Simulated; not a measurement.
Two G0W0 runs on CaH2O2 (Portlandite).

```xyz
5
Lattice="3.5890 0.0000 0.0000 -1.7945 3.1082 0.0000 0.0000 0.0000 4.9110" Properties=species:S:1:pos:R:3 pbc="T T T"
Ca    0.0000    0.0000    0.0000
H     0.0000    2.0721    2.7980
H     1.7945    1.0361    2.1130
O     0.0000    2.0721    3.7729
O     1.7945    1.0361    1.1381
```

Geometry: measured cell, ions relaxed with PBEsol. The runs that relaxed it are not among those shown. PAW set soft_2, made with PBE.

The first (start PBEsol, 6×6×2 mesh, 163 empty bands, screening to 120 eV; 1 × NVIDIA H100 80GB HBM3 (shared by 6 runs) with 3 threads of AMD EPYC 7R13 (Zen 3), shared host) gave, on its mesh: starting gap 4.03 eV, G0W0 gap 6.51 eV, RPA ε∞ (mean) 2.60, 16 s.

**Question.** The second changes files from default PAW to hard PAW and mesh from 6×6×2 to 6×6×4. What does it give?

It gave: starting gap 4.03 eV, G0W0 gap 6.53 eV, RPA ε∞ (mean) 2.60, 51 s. The G0W0 gap moves by +0.02 eV, +0.003 eV from the start and +0.02 eV from the correction. Σc changes by +0.004 eV at the valence top and −0.01 eV at the conduction bottom, and Σx − Vxc between them by +0.04 eV.

Limits: not at the basis limit; coarse k mesh.

[Paths, hosts, dates, memory and timing lines, banners, echoed tables and standing remarks are left out of the program output.]

[Logs are printed without paths, hosts, clocks, repeated set-up lines and the standing remarks that a program may print on its own settings, such as how far it seeks lower states.]

[Runs of the session that timed out or met a known fault of the program may be left out.]

[Cells called generated may have been cut or substituted from an entry of the Crystallography Open Database or the Materials Project.]

[Hosts, paths, dates, database ids (printed as entryN), source tags and the programs' standing remarks are cut or masked in the printed files.]
